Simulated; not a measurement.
# fcc Cu(111) / hcp Ru(0001) interface: specific resistance, part 3 of 3

Aim: the specific resistance of the fcc Cu(111) / hcp Ru(0001) interface. Experiment: current-perpendicular-to-plane resistances of sputtered multilayers at 4.2 K give 2AR = 2.2 fΩ m² (J. Bass, CPP magnetoresistance of magnetic multilayers: a critical review, arXiv:1511.07387 (2015), Table 10). Those interfaces are textured, rough and intermixed over some layers.

unnamed code; plane-wave DFT, PBE, PAW files; ballistic transport by layer matching (Landauer), zero bias (the session's first sound run).

So far, transmission per spin nearest the Fermi level: step 2 (transmission: PBE) 0.407; step 6 (LDA) 0.406; step 8 (r2SCAN, cutoff 500 eV) 0.407; step 10 (k-mesh 17×17×1, in plane spacing 2.5562 Å, lattice of Cu, PBE) 0.472.

## Step 12: Transmission: PBE on the upper metal's lattice, in plane spacing 2.7058 Å, lattice of Ru

And the upper metal's lattice, which puts it on the lower one. To save time only the energies from -0.06 to 0.06 eV are solved. The mesh is 52×52 and the cutoff, the files' own for this level, 420 eV.

This step: plane-wave DFT, PBE, PAW files; ballistic transport by layer matching (Landauer), zero bias.

The cell differs from the one that the last finished run ended in (a 2.556 → 2.706 Å, b 2.556 → 2.706 Å, c 47.571 → 42.455 Å).

Input file input.yaml:

```yaml
crystal:
  lattice:
    - [2.7058, 0.0, 0.0]
    - [-1.3529, 2.3432915376, 0.0]
    - [0.0, 0.0, 42.4551428361]
  atoms:
    - { symbol: Cu, position: [0.0, 0.0, 0.0235542724] }
    - { symbol: Cu, position: [0.3333333333, 0.6666666667, 0.0674273575] }
    - { symbol: Cu, position: [0.6666666667, 0.3333333333, 0.1113004425] }
    - { symbol: Cu, position: [0.0, 0.0, 0.1551735276] }
    - { symbol: Cu, position: [0.3333333333, 0.6666666667, 0.1990466127] }
    - { symbol: Cu, position: [0.6666666667, 0.3333333333, 0.2429196977] }
    - { symbol: Cu, position: [0.0, 0.0, 0.2867927828] }
    - { symbol: Cu, position: [0.3333333333, 0.6666666667, 0.3306658678] }
    - { symbol: Cu, position: [0.6666666667, 0.3333333333, 0.3745389529] }
    - { symbol: Ru, position: [0.0, 0.0, 0.4216897552] }
    - { symbol: Ru, position: [0.6666666667, 0.3333333333, 0.4721182747] }
    - { symbol: Ru, position: [0.0, 0.0, 0.5225467943] }
    - { symbol: Ru, position: [0.6666666667, 0.3333333333, 0.5729753138] }
    - { symbol: Ru, position: [0.0, 0.0, 0.6234038334] }
    - { symbol: Ru, position: [0.6666666667, 0.3333333333, 0.6738323529] }
    - { symbol: Ru, position: [0.0, 0.0, 0.7242608724] }
    - { symbol: Ru, position: [0.6666666667, 0.3333333333, 0.774689392] }
    - { symbol: Ru, position: [0.0, 0.0, 0.8251179115] }
    - { symbol: Ru, position: [0.6666666667, 0.3333333333, 0.875546431] }
    - { symbol: Ru, position: [0.0, 0.0, 0.9259749506] }
    - { symbol: Ru, position: [0.6666666667, 0.3333333333, 0.9764034701] }
kpoints:
  mp_grid: { grid: [16, 16, 1] }
hamiltonian:
  xc: pbe
scf:
  occupations: { method: fermi_dirac, width: 0.1 }
output:
  transmission:
    leads: [[3, 4], [14, 16]]
    kmesh: [52, 52]
    e_range: [-0.06, 0.06]
    de: 0.04
  write_potential: true
  write_density: true
  volumetric_format: npy
```

The run is started by

```
$ dft run input.yaml --threads 4 --pin off --max-ram 15360MiB --backend cpu --events-out ev --progress --plain --runs-dir out
```

Numbers of over 12 decimals in the logs are rounded to 6 here.

Log:

```text
[...]
Crystal: 21 atoms, lattice volume = 269.186 Å³
Basis set: ecut = 420 eV, 5319 PW (Γ)
Bands: 218, of which v1, the nominal top of the filled ones, is band 182 counted from 1 (181 counted from 0)
Symmetry: 12 space group operations
[...]
k-points: 30 of 256
[...]
SCF iter   1: F=—  HF=-130169.796004 eV  |F-HF|=—  |Δ(HF+E_count)|=         —  Δρ=1.83e-2  dr2=8.75e1  ethr=1.77e-3  ⟨swp⟩=4.7  Hψ=19626  notcnv=0  defer=208
[...]
SCF iter  12: F=-130169.533054 eV  HF=-130169.533054 eV  |F-HF|=2.93e-8  |Δ(HF+E_count)|=   1.66e-9  Δρ=1.16e-6  dr2=3.13e-8  ethr=2.75e-11  ⟨swp⟩=7.3  Hψ=17030  notcnv=0
SCF 1 converged in 12 iterations: F = -130169.533054 eV  dr2 = 3.13e-8
[...]
transmission: 961 of 9576 steps passed
transmission: 1919 of 9576 steps passed
[...]
transmission: 9576 of 9576 steps passed
SCF converged after 12 iterations
Free energy (F): -130169.533054 eV
[...]
Internal energy: -130169.090176 eV  (E = F + TS)
E sigma→0 (E₀):  -130169.311615 eV
Entropy (-TS):   -0.442878 eV (-21.089 meV/atom)
Fermi energy:    20.878130 eV
[...]
--- Band table (eV; the first three rows and the last of 30) ---
  k-point 0: bands = [... 178 lower, 19.3886, 19.3886, 19.5827, 19.5827, 19.8439, 19.8439, 19.9569, 20.0236, ... 32 higher]
  k-point 1: bands = [... 178 lower, 19.2925, 19.3919, 19.4831, 19.5147, 19.7592, 19.7926, 19.8684, 19.9501, ... 32 higher]
  k-point 2: bands = [... 178 lower, 19.3314, 19.3419, 19.4039, 19.4271, 19.4507, 19.5681, 19.7260, 19.9385, ... 32 higher]
  k-point 29: bands = [... 178 lower, 21.7509, 21.7565, 21.8495, 21.9553, 22.0593, 22.0897, 22.1019, 22.1442, ... 32 higher]
--- Transmission ---
  basis      : 55 plane waves across, 38 finite elements along
  points     : 252, standing for a mesh of 52 x 52
[...]
channels       : 9.112426e-1 a spin
[...]
slowest decay  : 0.0824 /Å at (0.4231, 0.1538)
[...]
channels       : 1.397929e0 a spin
[...]
slowest decay  : 0.0533 /Å at (0.3077, 0.0000)
  junction   : crystal 0 to crystal 1, 8.68 to 26.09 Å
    transmission   : 4.888073e-1 a spin
[...]
```

The job ended after 67 s (4 threads of Arm Neoverse V2, shared host; peak memory 2.1 GiB).

This step gave:

```yaml
free_energy: -130169.5331 eV
energy_at_zero_smearing: -130169.3116 eV
fermi_energy: 20.88 eV
cell_area: 6.340 Å²
step_of_the_lead_s_potential: 3 meV
step_of_the_upper_lead_s_potential: 4.8 meV
```

Per spin. Table of transmission, zone mean by energy, zero at the Fermi level:

```tsv
energy (eV)	transmission, zone mean
-0.0600	0.494
-0.0200	0.489
0.0200	0.487
0.0600	0.478
```

Over the solved energies the transmission per spin lies between 0.478 and 0.494, out of 0.912 channels of the lead on average (up to 0.913).

## Step 13: Resistance: PBE on the upper metal's lattice

This step: plane-wave DFT, PBE, PAW files; ballistic transport by layer matching (Landauer), zero bias; specific resistance of one interface, 1/T less the mean of the leads' 1/N.

This step gave:

```yaml
area_resistance: 0.9367 fΩ m²
t_over_the_leads_mean_channel_count: 0.4237
twice_the_interface_resistance_2ar_or_2ar_star_for_magnets: 1.873 fΩ m²
```

Twice the interface resistance is 1.87 fΩ m² here, against 2.25 in the first run; 42.4 % of the two leads' mean channel count pass, 38.5 % before.

## Step 14: What came out

| Item | Value |
| --- | --- |
| 2AR, PBE | 2.25 fΩ m² |
| 2AR, LDA | 2.23 fΩ m² |
| 2AR, r2SCAN | 2.22 fΩ m² |
| 2AR, PBE on the lower metal's lattice | 1.57 fΩ m² |
| 2AR, PBE on the upper metal's lattice | 1.87 fΩ m² |
| twice the interface resistance (2AR, or 2AR* for magnets), measured | 2.2 fΩ m² at 4.2 K (measured, sputtered multilayers; J. Bass, CPP magnetoresistance of magnetic multilayers: a critical review, arXiv:1511.07387 (2015), Table 10) |

In words: One interface gives 2AR = 2.25 fΩ m² (PBE). The functionals span 2.22 to 2.25 fΩ m². A mesh a third as fine gives 2.45 against 2.25 fΩ m². With a misfit of 5.7 %, the choice of the common lattice gives 1.57 on the lower metal's and 1.87 fΩ m² on the upper one's. Against the measured 2.2 fΩ m², PBE gives 2.25, a ratio of 1.0: good agreement. The formula assumes diffuse scattering between interfaces; layers sit on ideal sites at each metal's own atomic volume.

[Logs are printed without paths, hosts, clocks, repeated set-up lines and the standing remarks that a program may print on its own settings, such as how far it seeks lower states.]

[Hosts, paths, dates, database ids (printed as entryN), source tags and the programs' standing remarks are cut or masked in the printed files.]
